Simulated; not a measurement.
# V_C in SiC (F-43m), charge 0, part 2 of 2

Aim: the structure, spin and electronic states of V_C in SiC (F-43m) with charge 0. The model is a cell of 64 host atoms with 1 C taken out.

Plane-wave PAW DFT, r2SCAN; relaxation and single points of a defect supercell.

So far: The starting structure; Relaxing the atoms, r2SCAN.

### Step 3. Single point on the relaxed structure

Level of this step: plane-wave PAW DFT, r2SCAN; single point of a neutral defect supercell on the structure relaxed with r2SCAN; PAW set soft_1.

Defect states can disperse in a cell of this size, so the energy is taken again at a 2×2×2 shifted mesh, on the relaxed structure. This run also reports how far each state near the gap is spread.

The sampling is now a 2×2×2 shifted mesh.

Input file q0.point/input.yaml:

```yaml
crystal:
  checkpoint: "../q0.relax.run"
  host: checkpoint
basis:
  ecutwfc: 500
  xc_grid: 2
hamiltonian:
  xc: r2scan
  pseudopotentials: { kind: paw, paw: { folder: soft_1 } }
kpoints:
  mp_grid: { grid: [2, 2, 2], shift: [0.5, 0.5, 0.5] }
scf:
  occupations: { method: fermi_dirac, width: 0.01 }
  max_iter: 80
output:
  forces: true
  eigenvalues: true
  charged_corrections:
    epsilon: 7.06
    static_epsilon: 10.43
    defect_position: [0.375, 0.375, 0.375]
  eigenstates: { localisation: true }
  populations: true
  band_densities: [{ bands: [v1, v1] }, { bands: [c1, c1] }]
  write_density: true
  write_potential: true
  volumetric_format: npy
checkpoint:
  read: "../q0.relax.run"
  write: "../q0.point.run"
  compress: false
  write_wavefunctions: false
  write_every: 100000
```

Command:

```
dft run input.yaml --threads 4 --pin off --max-ram 7536MiB --backend cpu --events-out ev --progress --plain --runs-dir out
```

Numbers of over 12 decimals in the logs are rounded to 6 here.

The program printed:

```text
[...]
crystal.checkpoint: the structure is that of <dir>, a `relax` run, at its step 8: its result, under r2scan at a charge of 0 e; 63 atoms read, 0 with a starting moment; crystal.structure_sha256 for this input is
[...]
Crystal: 63 atoms, lattice volume = 661.501 Å³
Basis set: ecut = 500 eV, 16831 PW (Γ), exchange–correlation on 128×128×128 points (8 copies of the dense FFT grid, shifted against one another)
Bands: 189, of which v1, the nominal top of the filled ones, is band 126 counted from 1 (125 counted from 0)
Symmetry: 1 space group operations
[...]
k-points: 4 of 8 (time reversal used)
[...]
SCF iter   6: F=-28265.886286 eV  HF=-28265.886286 eV  |F-HF|=3.08e-8  |Δ(HF+E_count)|=   6.30e-7  Δρ=3.41e-6  dr2=9.21e-8  dr2_τ=8.43e-9  ethr=3.97e-11  ⟨swp⟩=19.5  Hψ=6839  notcnv=0
SCF 1 converged in 6 iterations: F = -28265.886286 eV  dr2 = 9.21e-8
[...]
SCF converged after 6 iterations
Free energy (F): -28265.886286 eV
[...]
Internal energy: -28265.886286 eV  (E = F + TS)
E sigma→0 (E₀):  -28265.886286 eV
Fermi energy:    11.054620 eV
[...]
--- Forces (eV/Å), atoms counted from 1 ---
  atom   1  Si    -0.02981326    -0.02845601     0.03858356
  atom   2  Si    -0.08084962    -0.03164233     0.02709657
  [... 3 atoms left out ...]
  atom   6  C      0.06181507     0.06573876     0.10769994
  [... 4 atoms left out ...]
  atom  11  Si     0.29450605     0.16120386     0.02305894
  [... 1 atom left out ...]
  atom  13  C     -0.01034281     0.04707671     0.02372079
  [... 4 atoms left out ...]
  atom  18  Si    -0.09388237    -0.09970948    -0.17492335
  [... 1 atom left out ...]
  atom  20  C     -0.04954614    -0.04178183    -0.15584407
  [... 1 atom left out ...]
  atom  22  C     -0.04131799    -0.05161298    -0.15167632
  [... 10 atoms left out ...]
  atom  33  Si     0.15286640     0.28716353     0.02906247
  [... 3 atoms left out ...]
  atom  37  C      0.04732024    -0.00966655     0.02384729
  [... 7 atoms left out ...]
  atom  45  C     -0.02646710    -0.02862548    -0.05455659
  [... 10 atoms left out ...]
  atom  56  Si    -0.02465001    -0.02464140     0.10765159
  [... 7 atoms left out ...]
  max |Σ_I F_I| component: 3.15e-3 eV/Å
--- Band table (eV) ---
[...]
[... further k-points left out ...]
--- Löwdin populations: 63 sites ---
  site symbol       q [e]
     0     Si      2.9476
     1     Si      2.9487
  [... 3 atoms left out ...]
     5      C      4.9268
  [... 4 atoms left out ...]
    10     Si      3.2628
  [... 1 atom left out ...]
    12      C      4.9268
  [... 4 atoms left out ...]
    17     Si      3.2632
  [... 1 atom left out ...]
    19      C      4.9579
  [... 1 atom left out ...]
    21      C      4.9578
  [... 10 atoms left out ...]
    32     Si      3.2629
  [... 3 atoms left out ...]
    36      C      4.9268
  [... 7 atoms left out ...]
    44      C      4.9275
  [... 10 atoms left out ...]
    55     Si      3.2694
  [... 7 atoms left out ...]
  spilling = 0.010228 (of n_electrons = 252.000000)
--- Band densities, each state counted as filled ---
  window                                       electrons  max residual (eV)  cut levels
  bands: [v1, v1]                               2.000000             1.3e-9           0
  bands: [c1, c1]                               2.000000             2.6e-4           0
```

It took 53 s on 4 threads of Arm Neoverse V1, shared host; peak memory 3.1 GiB; 3.5 min of CPU time.

Under r2SCAN at a 2×2×2 shifted mesh the largest force component on this structure is 0.29 eV/Å, so it isn't at rest in these settings.

States next to the filling edge at the first k-point, on the run's own zero (eigenstates.tsv). The participation number counts the atoms that a state is spread over, of 63; bands count from 0.

| spin | band | energy (eV) | occupation | participation | largest share on | share |
| --- | --- | --- | --- | --- | --- | --- |
| both | 120 | 8.463 | 2.00 | 31.7 | C63 | 0.09 |
| both | 121 | 8.497 | 2.00 | 34.4 | C63 | 0.09 |
| both | 122 | 8.651 | 2.00 | 43.1 | C13 | 0.04 |
| both | 123 | 8.906 | 2.00 | 41.4 | C45 | 0.05 |
| both | 124 | 8.952 | 2.00 | 41.2 | C47 | 0.05 |
| both | 125 | 10.470 | 2.00 | 13.3 | Si56 | 0.17 |
| both | 126 | 11.657 | 0.00 | 26.7 | Si18 | 0.11 |
| both | 127 | 11.880 | 0.00 | 40.3 | Si33 | 0.07 |
| both | 128 | 11.927 | 0.00 | 40.3 | Si18 | 0.09 |
| both | 129 | 12.183 | 0.00 | 17.8 | Si11 | 0.15 |
| both | 130 | 12.243 | 0.00 | 46.8 | Si18 | 0.07 |

Under r2SCAN at the first k-point of a 2×2×2 shifted mesh, the highest filled state is spread over 13 of 63 atoms, and the lowest empty one, 1.19 eV above it, is spread over 27 of 63 atoms.

Valence electrons by atom (Löwdin), nearest atoms first, with the excess over far atoms of the same element, which can also hold differences between inequivalent host sites (the log counts sites from 0):

| atom | distance from the centre (Å) | electrons | excess |
| --- | --- | --- | --- |
| Si18 | 1.80 | 3.263 | 0.315 |
| Si56 | 1.87 | 3.269 | 0.321 |
| Si33 | 1.87 | 3.263 | 0.314 |
| Si11 | 1.87 | 3.263 | 0.314 |
| C45 | 2.97 | 4.927 | -0.042 |
| C6 | 2.97 | 4.927 | -0.043 |
| C13 | 2.98 | 4.927 | -0.043 |
| C37 | 2.98 | 4.927 | -0.043 |

Smooth density of the highest filled band in the ac plane at fractional y = 0.375, through the centre, with atoms of C within 0.45 Å of it.

Values in units of 1e-3 Å⁻³, 13 rows by 16 columns, each cell a mean:
```
0.4 0.3 0.1 0.0 0.0 0.1 0.1 0.1 0.0 0.1 0.4 0.6 0.5 0.9 0.8 0.5
0.2 0.2 0.1 0.0 0.1 0.2 0.2 0.1 0.0 0.1 0.2 0.2 0.5 2.0 2.0 0.8
0.6 0.6 0.3 0.0 0.0 0.1 0.1 0.1 0.0 0.1 0.4 0.6 0.3 0.7 1.1 0.5
1.5 1.6 0.5 0.1 0.0 0.0 0.0 0.0 0.1 0.2 1.1 1.6 0.8 0.2 0.2 0.6
0.9 2.3 3.6 1.0 0.1 0.1 0.2 0.1 0.5 2.8 3.1 1.2 0.6 0.2 0.2 0.4
0.2 1.1 3.2 1.0 0.8 1.0 1.1 1.1 0.7 2.5 1.9 0.2 0.1 0.1 0.1 0.1
0.1 0.2 0.4 1.9 4.2 3.1 2.8 4.3 2.4 0.5 0.2 0.1 0.0 0.0 0.1 0.0
0.0 0.1 0.7 2.6 4.4 3.2 2.5 3.6 2.5 0.8 0.1 0.0 0.0 0.1 0.2 0.1
0.0 0.1 0.4 1.3 2.3 2.3 2.8 3.6 2.2 0.7 0.1 0.0 0.0 0.1 0.2 0.1
0.0 0.1 0.5 1.0 1.8 2.1 3.6 4.9 2.3 0.4 0.2 0.1 0.0 0.0 0.0 0.0
0.2 1.0 3.8 1.9 0.7 0.9 1.6 1.5 0.8 2.8 1.9 0.2 0.1 0.1 0.0 0.1
0.5 1.8 3.7 1.0 0.1 0.2 0.3 0.1 0.6 2.8 3.1 1.4 0.7 0.3 0.2 0.3
0.7 0.7 0.3 0.1 0.0 0.0 0.0 0.0 0.1 0.3 1.0 1.6 0.9 0.3 0.2 0.4
```
Columns run along a (8.7 Å), rows up along c (8.7 Å). Atoms in or near the plane, at fractional coordinates: C at (0.13, 0.13), C at (0.13, 0.62), C at (0.37, 0.87), C at (0.62, 0.13), C at (0.87, 0.37), C at (0.62, 0.62), C at (0.87, 0.87).

Smooth density of the lowest empty band in the ac plane at fractional y = 0.375, through the centre, with atoms of C within 0.45 Å of it.

Ten steps, logarithmic in the rise over the least value, from '_' (0.04 × 1e-2 Å⁻³) to '@' (3.94 × 1e-2 Å⁻³), each cell a mean:
```
######**==--..__________..--++**####**==::::::++
++******++--..__::::::__::==++******==--++**++::
==******++--__..------..::==++****++..==**##**::
++******++--__..::::--..::==++****++----****++::
**####**++--..________..::==++******++----==--==
######++==::..________..::--==**######++--..==**
####**==..____::::::::..____::==**####**++++**##
##**++--==--..--====--....==----++**##********##
++====**##++..==++**++--::****==--==************
----**%%%%++--**######++..**%%**--::==++++++++++
..--**##**--**%%%%%%%%##====****==__--========--
____::::--**%%@@@@@@@@%%##==..::..__::::::::::..
__..::==##%%@@@@@@%%@@@@%%##++--............____
..--++**%%@@@@@@%%##%%@@@@%%##++--::____----::__
::==**##%%@@@@%%**==##%%@@%%##**==::____::--::__
::==++##%%@@@@@@##**%%@@@@%%##++==::____::--::__
..--==++##@@@@@@@@%%@@@@@@%%**==--::____....____
..__..::++##@@@@@@@@@@@@%%**--....__....____....
..::++**==--##@@@@@@@@%%**--++++--__::----------
----**%%%%==++##%%%%%%##--**%%##==..==++++++++==
++--==##%%**::++####**==::##%%**--==++**********
**++====**++..==++++++::::****==++**####******##
####++----::__--====--..__----==**######******##
####**++--......::::..____..--++######**++==++##
```
Columns run along a (8.7 Å), rows up along c (8.7 Å). Atoms in or near the plane, at fractional coordinates: C at (0.13, 0.13), C at (0.13, 0.62), C at (0.37, 0.87), C at (0.62, 0.13), C at (0.87, 0.37), C at (0.62, 0.62), C at (0.87, 0.87).

Electrostatic potential energy in the ac plane at fractional y = 0.375, through the centre, with atoms of C within 0.45 Å of it. With pseudopotentials it is smooth inside the atoms' cores, unlike the true potential.

Ten even steps from '0' (-44 eV) to '9' (11 eV), each cell a mean:
```
999999998899999999998899
999999984369999999984269
999999960038999999960028
999999972048999999972048
999999987689999999987689
899999999999899999999999
999999999999999999999999
986469999999984479999999
972028999999950049999999
972028999999950049999999
986569999999985589999999
999999999999999999899999
999999999999999999998899
999999999999999999984369
999999999999999999960038
999999999999999999972048
999999999999999999987689
999999999999999999999999
998789999999998899999999
984148999999962269999999
971017999999950049999999
983148999999962269999999
998789999999987789999999
899999999999999999899999
```
Columns run along a (8.7 Å; values clipped at the 3rd and 97th percentile), rows up along c (8.7 Å). Atoms in or near the plane, at fractional coordinates: C at (0.13, 0.13), C at (0.13, 0.62), C at (0.37, 0.87), C at (0.62, 0.13), C at (0.87, 0.37), C at (0.62, 0.62), C at (0.87, 0.87).

### Step 4. Results

```yaml
charge: 0
total_moment: none, the run has no spin polarisation
energy_gained_in_the_first_finished_relaxation_of_this_state_as_set_up: 2.63 eV, from the randomly displaced start
largest_displacement_from_the_ideal_sites: 0.22 Å
atoms_nearest_to_the_centre: Si 1.80, Si 1.87, Si 1.87, Si 1.87, C 2.97, C 2.97, C 2.98, C 2.98 Å
highest_filled_state_at_the_first_k_point: spread over 13 of 63 atoms
lowest_empty_state_at_the_first_k_point: 1.19 eV above it, spread over 27 of 63 atoms
```

At charge 0 the cell relaxes by 2.63 eV from its start (a figure that depends in part on that start) in its first finished relaxation; after the last one (r2SCAN) atoms stand up to 0.22 Å from the ideal sites; at the first k-point the highest filled state is spread over 13 of 63 atoms and the lowest empty one lies 1.19 eV above it. place-levels (r2SCAN) holds charge 0 at 0 μB, and puts (+1/0) at 1.51 eV and (0/−1) at 2.04 eV (with band filling) above the valence top, with a gap of 1.69 eV. The energy fell by 2.631 eV from the randomly displaced start; against the sites as typed, Si18 ends farthest off, by 0.22 Å, once the mean shift is taken out. What this leaves open: the images are only 8.7 Å apart; r2SCAN makes the gap too small and tends to spread out bound carriers; force components of up to 0.29 eV/Å remain in a run at the final settings.

[Logs are printed without paths, hosts, clocks, repeated set-up lines and the standing remarks that a program may print on its own settings, such as how far it seeks lower states.]

[Hosts, paths, dates, database ids (printed as entryN), source tags and the programs' standing remarks are cut or masked in the printed files.]

[A defect's name tells the site on which it was built; relaxed atoms can leave that site.]

[For some hosts the program warned that the k-mesh of the response run may be too coarse for force constants and the static dielectric constant; such warnings are not shown here.]
